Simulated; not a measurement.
# Calculated records

```
λ, α²F and ρ(T) of Ta (Im-3m)
1.0
    -1.65787    1.65787    1.65787
     1.65787   -1.65787    1.65787
     1.65787    1.65787   -1.65787
Ta
1
Direct
  0.00000 0.00000 0.00000
# method: DFT PBE, scalar-relativistic, plane waves, PAW
# program: unnamed code
# settings of one run: cutoff 420 eV, 18×18×18 k-mesh, Methfessel-Paxton occupations, smearing width 0.2 eV, 24×24×24 scattering mesh, 6×6×6 q-mesh
# cost: 4 runs, 36 min in all on 4 threads of Arm Neoverse V2, shared host (the runs of this entry)
# notes: The program’s warnings: eigensolver not converged. No spin–orbit coupling, which matters for Ta. In the run quoted no mode is imaginary at the wavevectors of the 6×6×6 mesh; wavevectors off that mesh are interpolated. Only scattering by harmonic phonons counts; impurities, grain boundaries and thermal expansion are left out.
# run: PBE, q 6×6×6, k 18×18×18, scattering 24×24×24
# coupling constant λ: 0.937
# log mean phonon energy ħω_log: 12.3 meV
# states at the Fermi level: 0.653 states/eV/spin/cell
# resistivity at 300 K: 13.6 μΩ cm
# Drude plasma energy: 8.71 eV
# resistivity times mean free path: 4.31 × 10⁻¹⁶ Ω m²
# Hall coefficient at 300 K: 9.9 × 10⁻¹¹ m³/C
# change between its two finest scattering meshes: λ 5 %
# time of that run: 11 min
```

[Logs are printed without paths, hosts, clocks, repeated set-up lines and the standing remarks that a program may print on its own settings, such as how far it seeks lower states.]

[Hosts, paths, dates, database ids (printed as entryN), source tags and the programs' standing remarks are cut or masked in the printed files.]
